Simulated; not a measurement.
## K (Im-3m): phonon-mediated transition temperature

Aim: the phonon-mediated transition temperature of K (Im-3m) at ambient pressure, over a range of μ*. The cell shown first is a relaxed one, from steps not shown here.

Method: DFT PBE, scalar-relativistic, plane waves, PseudoDojo norm-conserving pseudopotentials, in the first sound run; inputs show where later runs differ.

## (1) The cell after earlier relaxation steps

It takes space group Im-3m (No. 229, cubic). The conventional cell has a = 5.286 Å, b = 5.286 Å, c = 5.286 Å, α = 90.00°, β = 90.00°, γ = 90.00°. Nearest to K lie 8 K at 4.58 Å.

## (2) Electron–phonon run: PseudoDojo files

The run that gives the couplings also evaluates McMillan's and Allen and Dynes's formulas and, where asked, the Eliashberg equations, over a range of μ*.

input.yaml reads:

```yaml
crystal:
  lattice:
    - [-2.6428958706, 2.6428958706, 2.6428958706]
    - [2.6428958706, -2.6428958706, 2.6428958706]
    - [2.6428958706, 2.6428958706, -2.6428958706]
  atoms:
    - { symbol: K, position: [0.0, 0.0, 0.0] }
kpoints:
  mp_grid: { grid: [6, 6, 6] }
hamiltonian:
  xc: pbe
  pseudopotentials: { kind: nc, accuracy: standard }
scf:
  occupations: { method: methfessel_paxton, width: 0.2 }
output:
  eigenvalues: true
phonons:
  method: dfpt
  qmesh: [2, 2, 2]
  temperatures: { t_max: 1000, t_step: 50 }
  qpath:
    path:
      - [[0.0, 0.0, 0.0], [0.5, -0.5, 0.5], [0.0, 0.0, 0.5], [0.0, 0.0, 0.0], [0.25, 0.25, 0.25], [0.5, -0.5, 0.5]]
      - [[0.25, 0.25, 0.25], [0.0, 0.0, 0.5]]
    npoints: 10
  electrical_resistivity:
    mesh: [8, 8, 8]
    temperatures: [20.0, 50.0, 80.0, 100.0, 150.0, 200.0, 273.0, 300.0, 400.0, 500.0, 600.0, 800.0]
  superconductivity: { mesh: [8, 8, 8], eliashberg_equations: false }
```

Launch:

```
$ dft run input.yaml --threads 4 --pin off --max-ram 10240MiB --backend cpu --events-out ev --progress --plain --runs-dir out
```

Numbers of over 12 decimals in the logs are rounded to 6 here.

Log:

```text
Engine: dft, aarch64-unknown-linux-gnu
Pseudopotentials: kind: nc
Pseudopotential: K, nc, valence charge 9, recommended cutoff 1006.821291 eV (normal), K.nc.paw (PseudoDojo's, or run here from an input of PseudoDojo's; its table is named by hamiltonian.pseudopotentials.accuracy)
Functional definition: PBE
  parameter kappa = 0.804
  parameter beta = 0.066725
  exchange = pbe_x(kappa = kappa, mu = beta*pi^2/3)
  correlation = pbe_c(beta = beta)
Crystal: 1 atoms, lattice volume = 73.841 Å³
Basis set: ecut = 1006.821291 eV, 5425 PW (Γ), exchange–correlation on 96×96×96 points (8 copies of the dense FFT grid, shifted against one another)
Bands: 9, of which v1, the nominal top of the filled ones, is band 5 counted from 1 (4 counted from 0)
Symmetry: 48 space group operations
k-points: 16 of 216
Non-local potential: K, projectors of the file, l = 0: 2, l = 1: 2, l = 2: 2
Initial density: superposition of atomic densities (chi_scale 0.1, normalization cell)
Initial wavefunctions: pseudopotential atomic-orbital guess
Functional: x = pbe(κ = 0.804, μ = 0.219515), c = pbe(β = 0.066725)
SCF iter   1: F=—  HF=-817.827252 eV  |F-HF|=—  |Δ(HF+E_count)|=         —  Δρ=3.00e-3  dr2=1.73e-2  ethr=3.10e-3  ⟨swp⟩=7.7  Hψ=1424  notcnv=0
preconditioner: auto → none  [insulator: Δε(μ)=0.277 eV  Ē_g=4.182 eV  σ=0.200 eV  W_gap=0.60  n_scr=12 (ndim 8)  ℏωp=4.3 eV  f_vac=0.000  D(μ)=1.84/eV (n_scr^D=12)  ε∞_Penn≈2.1]
SCF iter   2: F=—  HF=-817.823637 eV  |F-HF|=—  |Δ(HF+E_count)|=   3.61e-3  S|Δr|=    0.00e0  Δρ=1.13e-3  dr2=2.34e-3  ethr=1.92e-4  ⟨swp⟩=2.0  Hψ=325  notcnv=0
SCF iter   3: F=—  HF=-817.823972 eV  |F-HF|=—  |Δ(HF+E_count)|=   3.35e-4  S|Δr|=    0.00e0  Δρ=3.21e-4  dr2=1.29e-4  ethr=2.60e-5  ⟨swp⟩=2.0  Hψ=193  notcnv=0
SCF iter   4: F=—  HF=-817.824030 eV  |F-HF|=—  |Δ(HF+E_count)|=   5.75e-5  S|Δr|=    0.00e0  Δρ=3.01e-5  dr2=3.36e-7  ethr=1.43e-6  ⟨swp⟩=1.6  Hψ=156  notcnv=0
SCF iter   5: F=—  HF=-817.823995 eV  |F-HF|=—  |Δ(HF+E_count)|=   3.51e-5  S|Δr|=    0.00e0  Δρ=3.19e-6  dr2=3.64e-9  ethr=3.73e-9  ⟨swp⟩=2.6  Hψ=220  notcnv=0
SCF iter   6: F=—  HF=-817.823995 eV  |F-HF|=—  |Δ(HF+E_count)|=  7.92e-10  S|Δr|=    0.00e0  Δρ=2.06e-7  dr2=2.10e-11  ethr=4.04e-11  ⟨swp⟩=2.2  Hψ=216  notcnv=0
SCF iter   7: F=-817.823995 eV  HF=-817.823995 eV  |F-HF|=1.14e-12  |Δ(HF+E_count)|=  2.03e-11  S|Δr|=    0.00e0  Δρ=5.64e-8  dr2=1.96e-12  ethr=1.00e-12  ⟨swp⟩=9.6  Hψ=1059  notcnv=0
SCF 1 converged in 7 iterations: F = -817.823995 eV  dr2 = 1.96e-12
NSCF: frozen V_eff on 16 k-points
NSCF: frozen V_eff on 30 k-points
DFPT response loops at q = (0, 0, 0) (fractional): preconditioner auto → Kerker (q_TF=auto, 1.921 Å⁻¹) (partly filled bands, converged f_vac=0.000); β = 1.00, the filter's whole step (`scf.mixing.beta` (0.50) is not read by the response loops under this deck's `scf.mixing.preconditioner`; to damp them name `kerker` or `kerker_dos`, under which they read `scf.mixing.beta`, and type it under 1.00, their step now; both keys bind the ground state too); Broyden in place of MSR1
NSCF: frozen V_eff on 136 k-points
DFPT response loops at q = (0, 0, -0.5) (fractional): mixed as the last ones told, above
NSCF: frozen V_eff on 60 k-points
DFPT response loops at q = (-0.5, -0.5, -0.5) (fractional): mixed as the last ones told, above
SCF iter   1: F=—  HF=-817.827252 eV  |F-HF|=—  |Δ(HF+E_count)|=         —  Δρ=3.00e-3  dr2=1.73e-2  ethr=3.10e-3  ⟨swp⟩=7.7  Hψ=1424  notcnv=0
SCF iter   2: F=—  HF=-817.823637 eV  |F-HF|=—  |Δ(HF+E_count)|=   3.61e-3  S|Δr|=    0.00e0  Δρ=1.13e-3  dr2=2.34e-3  ethr=1.92e-4  ⟨swp⟩=2.0  Hψ=325  notcnv=0
SCF iter   3: F=—  HF=-817.823972 eV  |F-HF|=—  |Δ(HF+E_count)|=   3.35e-4  S|Δr|=    0.00e0  Δρ=3.21e-4  dr2=1.29e-4  ethr=2.60e-5  ⟨swp⟩=2.0  Hψ=193  notcnv=0
SCF iter   4: F=—  HF=-817.824030 eV  |F-HF|=—  |Δ(HF+E_count)|=   5.75e-5  S|Δr|=    0.00e0  Δρ=3.01e-5  dr2=3.36e-7  ethr=1.43e-6  ⟨swp⟩=1.6  Hψ=156  notcnv=0
SCF iter   5: F=—  HF=-817.823995 eV  |F-HF|=—  |Δ(HF+E_count)|=   3.51e-5  S|Δr|=    0.00e0  Δρ=3.19e-6  dr2=3.64e-9  ethr=3.73e-9  ⟨swp⟩=2.6  Hψ=220  notcnv=0
SCF iter   6: F=—  HF=-817.823995 eV  |F-HF|=—  |Δ(HF+E_count)|=  7.92e-10  S|Δr|=    0.00e0  Δρ=2.06e-7  dr2=2.10e-11  ethr=4.04e-11  ⟨swp⟩=2.2  Hψ=216  notcnv=0
SCF iter   7: F=-817.823995 eV  HF=-817.823995 eV  |F-HF|=1.25e-12  |Δ(HF+E_count)|=  2.06e-11  S|Δr|=    0.00e0  Δρ=5.67e-8  dr2=2.00e-12  ethr=1.00e-12  ⟨swp⟩=3.5  Hψ=369  notcnv=0
SCF 2 converged in 7 iterations: F = -817.823995 eV  dr2 = 2.00e-12
NSCF: frozen V_eff on 29 k-points
SCF converged after 7 iterations
Stability not checked: this state was not tested for a lower state beside it, because cold or Methfessel-Paxton smearing, or corrected tetrahedra, fill the levels in a way that the test cannot read (fill_not_monotonic; see scf.lower_state_search)
Free energy (F): -817.823995 eV
Harris-Foulkes:  -817.823995 eV  (|F-HF|=1.14e-12)
Internal energy: -817.813461 eV  (E = F + TS)
E sigma→0 (E₀):  -817.821361 eV
Entropy (-TS):   -0.010534 eV (-10.534 meV/atom)
Fermi energy:    1.801324 eV
--- Per-component energies (eV) ---
  E_band       = -142.661337
  E_kinetic    = 278.378655
  E_local      = -896.860677  (includes V_loc(G=0)·N_el)
  E_nonlocal   = 115.128234
  E_hartree    = 260.008830
  E_xc         = -172.948958
  E_vxc        = -159.325246  (∫ρ·V_xc dr)
  E_ewald      = -401.519545
  E_smearing   = -0.010534  (= −TS)
  E_closure    = 0.000000  (closes the sum)
  Σ components = -817.823995   (vs F -817.823995, Δ=0.00e0)
--- Band table (eV; the first three rows and the last of 16) ---
  k-point 0: bands = ["-30.3492", "-13.7994", "-13.7994", "-13.7994", "-0.3662", "6.0652", "6.0652", "6.0652", "6.9607"]
  k-point 1: bands = ["-30.3482", "-13.8163", "-13.8051", "-13.7994", "-0.0257", "5.4386", "5.6910", "6.3334", "6.7202"]
  k-point 2: bands = ["-30.3462", "-13.8495", "-13.8163", "-13.7993", "0.9356", "3.9365", "5.1571", "6.8016", "7.0176"]
  k-point 15: bands = ["-30.3420", "-13.8476", "-13.8476", "-13.8476", "3.4600", "3.4600", "5.2456", "5.2456", "5.2456"]
--- Phonons (Γ-DFPT): 1 representative perturbation + reference (Σ response iterations 4) ---
  ASR residual: 9.074e-5 → 0.000e0 eV/Å²; symmetrization residual: 4.066e-20 eV/Å²
  ASR residual per site (eV/Å²): 9.07e-5
  Γ frequencies (cm⁻¹): 0.00 0.00 0.00
--- Phonons (arbitrary-q DFPT): 3 irreducible q on the 2×2×2 mesh ---
  q = [0.0000, 0.0000, 0.0000] (star 1, of the zone-centre solve; hermiticity 3.65e-25, symmetrization 7.47e-16): -0.00 -0.00 -0.00
[...]
400.00      9.1578e0              no      9.1578e0      9.1578e0      9.1578e0        9.4147e0          1.3617e1
    500.00      1.1470e1              no      1.1470e1      1.1470e1      1.1470e1        1.1799e1          1.7062e1
    600.00      1.3785e1              no      1.3785e1      1.3785e1      1.3785e1        1.4192e1          2.0515e1
    800.00      1.8443e1              no      1.8443e1      1.8443e1      1.8443e1        1.9028e1          2.7471e1
  mean free path at 20 K (of a tensor a third of its trace): 1454 nm by what each carries, 1343 by the Fermi surface alone
  Hall coefficient in a weak field at 20 K (a third of the trace): -4.496e-10 m³/C (as a tensor it moves by 24.7 % between the two finest meshes); by each state's relaxation time: -4.872e-10 m³/C; by a constant relaxation time: -4.443e-10 m³/C
  mean free path at 50 K (of a tensor a third of its trace): 250 nm by what each carries, 241 by the Fermi surface alone
  Hall coefficient in a weak field at 50 K (a third of the trace): -4.464e-10 m³/C (as a tensor it moves by 15.5 % between the two finest meshes); by each state's relaxation time: -4.526e-10 m³/C; by a constant relaxation time: -4.442e-10 m³/C
  mean free path at 80 K (of a tensor a third of its trace): 137 nm by what each carries, 133 by the Fermi surface alone
  Hall coefficient in a weak field at 80 K (a third of the trace): -4.440e-10 m³/C (as a tensor it moves by 14.3 % between the two finest meshes); by each state's relaxation time: -4.459e-10 m³/C; by a constant relaxation time: -4.440e-10 m³/C
  mean free path at 100 K (of a tensor a third of its trace): 106 nm by what each carries, 103 by the Fermi surface alone
  Hall coefficient in a weak field at 100 K (a third of the trace): -4.434e-10 m³/C (as a tensor it moves by 14.2 % between the two finest meshes); by each state's relaxation time: -4.448e-10 m³/C; by a constant relaxation time: -4.440e-10 m³/C
  mean free path at 150 K (of a tensor a third of its trace): 68.9 nm by what each carries, 67.0 by the Fermi surface alone
  Hall coefficient in a weak field at 150 K (a third of the trace): -4.431e-10 m³/C (as a tensor it moves by 14.1 % between the two finest meshes); by each state's relaxation time: -4.442e-10 m³/C; by a constant relaxation time: -4.440e-10 m³/C
  mean free path at 200 K (of a tensor a third of its trace): 51.2 nm by what each carries, 49.8 by the Fermi surface alone
  Hall coefficient in a weak field at 200 K (a third of the trace): -4.432e-10 m³/C (as a tensor it moves by 14.1 % between the two finest meshes); by each state's relaxation time: -4.442e-10 m³/C; by a constant relaxation time: -4.441e-10 m³/C
  mean free path at 273 K (of a tensor a third of its trace): 37.3 nm by what each carries, 36.2 by the Fermi surface alone
  Hall coefficient in a weak field at 273 K (a third of the trace): -4.434e-10 m³/C (as a tensor it moves by 14.0 % between the two finest meshes); by each state's relaxation time: -4.443e-10 m³/C; by a constant relaxation time: -4.443e-10 m³/C
  mean free path at 300 K (of a tensor a third of its trace): 33.9 nm by what each carries, 32.9 by the Fermi surface alone
  Hall coefficient in a weak field at 300 K (a third of the trace): -4.435e-10 m³/C (as a tensor it moves by 13.9 % between the two finest meshes); by each state's relaxation time: -4.444e-10 m³/C; by a constant relaxation time: -4.443e-10 m³/C
  mean free path at 400 K (of a tensor a third of its trace): 25.4 nm by what each carries, 24.6 by the Fermi surface alone
  Hall coefficient in a weak field at 400 K (a third of the trace): -4.438e-10 m³/C (as a tensor it moves by 13.9 % between the two finest meshes); by each state's relaxation time: -4.446e-10 m³/C; by a constant relaxation time: -4.445e-10 m³/C
  mean free path at 500 K (of a tensor a third of its trace): 20.3 nm by what each carries, 19.7 by the Fermi surface alone
  Hall coefficient in a weak field at 500 K (a third of the trace): -4.442e-10 m³/C (as a tensor it moves by 13.9 % between the two finest meshes); by each state's relaxation time: -4.447e-10 m³/C; by a constant relaxation time: -4.447e-10 m³/C
  mean free path at 600 K (of a tensor a third of its trace): 16.9 nm by what each carries, 16.4 by the Fermi surface alone
  Hall coefficient in a weak field at 600 K (a third of the trace): -4.445e-10 m³/C (as a tensor it moves by 14.0 % between the two finest meshes); by each state's relaxation time: -4.448e-10 m³/C; by a constant relaxation time: -4.448e-10 m³/C
  mean free path at 800 K (of a tensor a third of its trace): 12.8 nm by what each carries, 12.2 by the Fermi surface alone
  Hall coefficient in a weak field at 800 K (a third of the trace): -4.452e-10 m³/C (as a tensor it moves by 14.4 % between the two finest meshes); by each state's relaxation time: -4.449e-10 m³/C; by a constant relaxation time: -4.449e-10 m³/C
  the resistivity times a path that all electrons share, by the Fermi surface of the deck's mesh alone (a third of the trace): 2.254e-15 Ω·m²
  not converged in the mesh (λ; λ_tr; the resistivity at 20 K by 44.36 %; the resistivity at 50 K by 42.96 %; the resistivity at 80 K by 42.74 %; the resistivity at 100 K by 40.35 %; the resistivity at 150 K by 42.23 %; the resistivity at 200 K by 41.68 %; the resistivity at 273 K by 40.95 %; the resistivity at 300 K by 40.87 %; the resistivity at 400 K by 40.92 %; the resistivity at 500 K by 41.63 %; the resistivity [...]
  vibrations of 8 cells: unjudged by the run; compare a larger repeat
  the changes of the potential over all sites missed a rigid shift's by 0.00 % (the site terms' by 0.00 %)
  between the force constants' wavevectors the phonons are obtained by Fourier interpolation alone: along a vector of fewer than three repeats the shortest translation of the supercell is 9.155 Å, and under 11.444 Å the phonon self-energy is left out by default: enlarge phonons.supercell (under dfpt, phonons.qmesh)
--- Superconductivity: potentials and phonons of a 2×2×2 supercell ---
  pairing by harmonic phonons, in the closed forms alone; spin fluctuations are left out, and so is spin–orbit coupling
           mesh         λ    ħω_log (meV)  μ* declared at (meV)
          8×8×8    0.1463           5.875                6.770
          4×4×4    0.1532           5.882                6.893
  λ by the species' shares of the modes' patterns: K 0.1463
  transition temperature on the deck's mesh (K), isotropic and anisotropic, restricted to the Fermi surface (FSR) and over the full bandwidth (FBW), and the last with the density of states resolved in a narrower window:
        μ*   McMillan   Allen–Dynes      iso. FSR      iso. FBW    aniso. FSR    aniso. FBW  narrow window
      0.08      0.000         0.000             -             -             -             -              -
      0.10      0.000         0.000             -             -             -             -              -
      0.12      0.000         0.000             -             -             -             -              -
      0.13      0.000         0.000             -             -             -             -              -
      0.14          -             -             -             -             -             -              -
      0.16          -             -             -             -             -             -              -
      0.20          -             -             -             -             -             -              -
  not judged without the Eliashberg equations: between neighbouring meshes, the two finest first, λ moves by 4.71 %
  vibrations of 8 cells: unjudged by the run; compare a larger repeat
  the changes of the potential over all sites missed a rigid shift's by 0.00 % (the site terms' by 0.00 %)
  between the force constants' wavevectors the phonons are obtained by Fourier interpolation alone: along a vector of fewer than three repeats the shortest translation of the supercell is 9.155 Å, and under 11.444 Å the phonon self-energy is left out by default: enlarge phonons.supercell (under dfpt, phonons.qmesh)
```

It took 17 s on 4 threads of Arm Neoverse V2, shared host; peak memory 1.3 GiB; 61 s of CPU time.

This step gave:

- volume per atom: 73.84 Å³
- metallic on mesh: yes
- gap on the k-mesh: 0 eV
- zero point energy: 0.009092 eV/cell
- share of imaginary modes in the plain interpolation between solved wavevectors: 0
- highest frequency, solved or plainly interpolated: 74.42 cm⁻¹
- Debye temperature (second moment): 96 K
- resistivity at 300 K: 6.846 μΩ cm
- coupling constant λ: 0.1463
- density of states at the Fermi level: 0.3983 states/eV a spin and cell
- log mean phonon energy ħω_log: 5.875 meV
- transport coupling constant λ_tr: 0.09944, 0.09944, 0.09944 (xx, yy, zz)
- Drude plasma energy: 4.124, 4.124, 4.124 eV (xx, yy, zz)
- resistivity times mean free path: 22.54, 22.54, 22.54 × 10⁻¹⁶ Ω m² (xx, yy, zz)
- second-moment phonon energy ħω₂: 6.77 meV
- coupling λ by branch: 0.0342, 0.0161, 0.096 (branches by rank of frequency)

An empty cell: under 1 mK by a formula, or no transition down to the floor of the Eliashberg search. Transition temperatures:

| μ* | McMillan Tc (K) | Allen–Dynes Tc (K) |
| --- | --- | --- |
| 0.08 | - | - |
| 0.1 | - | - |
| 0.12 | - | - |
| 0.13 | - | - |
| 0.14 | - | - |
| 0.16 | - | - |
| 0.2 | - | - |

(Continued in part 2 of 2.)

[Logs are printed without paths, hosts, clocks, repeated set-up lines and the standing remarks that a program may print on its own settings, such as how far it seeks lower states.]

[Hosts, paths, dates, database ids (printed as entryN), source tags and the programs' standing remarks are cut or masked in the printed files.]
